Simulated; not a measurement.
## ZnSe (Stilleite, F-43m): stress along the axis against strain, fitted and tested on a withheld row

System: ZnSe (Stilleite, F-43m), 1 Zn and 1 Se in the cell. From the study “ZnSe (Stilleite, F-43m) under uniaxial strain along [001]”.

Method: DFT LDA, scalar-relativistic, plane waves, PAW; PAW set soft_1. Settings shared by all rows: cutoff 420 eV. The PAW files were made for PBE; the program adapts parts of them to the functional of the run, but their partial waves stay those of PBE, an approximation that was not tested in this session. Only the zone centre was solved, so an instability at another wavevector cannot show here.

Stress is positive in compression; energies are extrapolated to zero smearing, and E0 is that at rest; the edges not held and the atoms are relaxed in each cell.

Results; the value marked ? is withheld:

| strain (%) | stress along the axis (GPa) |
| --- | --- |
| -4 | 1.924 |
| -3 | 1.482 |
| -2 | 1.014 |
| -1 | 0.520 |
| 0 | ? |
| 1 | -0.542 |
| 2 | -1.110 |
| 3 | -1.699 |
| 4 | -2.310 |

Choose a law, fit it, and give the withheld stress along the axis (strain = 0 %).

**Law.** Hooke's law makes the stress proportional to the strain at first, and higher-order elasticity bends the line, so a cubic is fitted; stress is positive in compression. In symbols, σ = c0 + c1 x + c2 x² + c3 x³, x in %, with stress along the axis in GPa.

**Fit.** Least squares on 8 rows gives c0 = 7.9070e-4, c1 = -0.53142, c2 = -0.012122 and c3 = 1.3552e-4.

| strain (%) | computed | fit | computed − fit |
| --- | --- | --- | --- |
| -4 | 1.924 | 1.9238 | 0.0002 |
| -3 | 1.482 | 1.4823 | -0.0003 |
| -2 | 1.014 | 1.0141 | -0.0001 |
| -1 | 0.520 | 0.5200 | 0.0000 |
| 1 | -0.542 | -0.5426 | 0.0006 |
| 2 | -1.110 | -1.1095 | -0.0005 |
| 3 | -1.699 | -1.6989 | -0.0001 |
| 4 | -2.310 | -2.3102 | 0.0002 |

The slope at zero strain gives a Young’s modulus of −100 c1 = 53.1 GPa along [001].

**Prediction.** At strain = 0 % the law predicts 0.0008 GPa. The computed value is -0.002 GPa, 0.0028 below the prediction. The row lies between fitted rows, so this is an interpolation. The miss is 8.7 times the rms residual of the fit, 0.0003.

Measured cost of this study's runs, whether or not they are used above (LDA, ZnSe, 2 atoms, cutoff 420 eV), all on 4 threads of Arm Neoverse V1, shared host:

| run | k-mesh | runs | wall time |
| --- | --- | --- | --- |
| cell relaxation | 8×8×8 | 1 | 4.5 s |
| cell relaxation | 12×12×12 | 9 | 4.5 to 16 s each |
| DFPT phonons | 12×12×12 | 9 | 64 s to 3.8 min each |

[Hosts, paths, dates, database ids (printed as entryN), source tags and the programs' standing remarks are cut or masked in the printed files.]
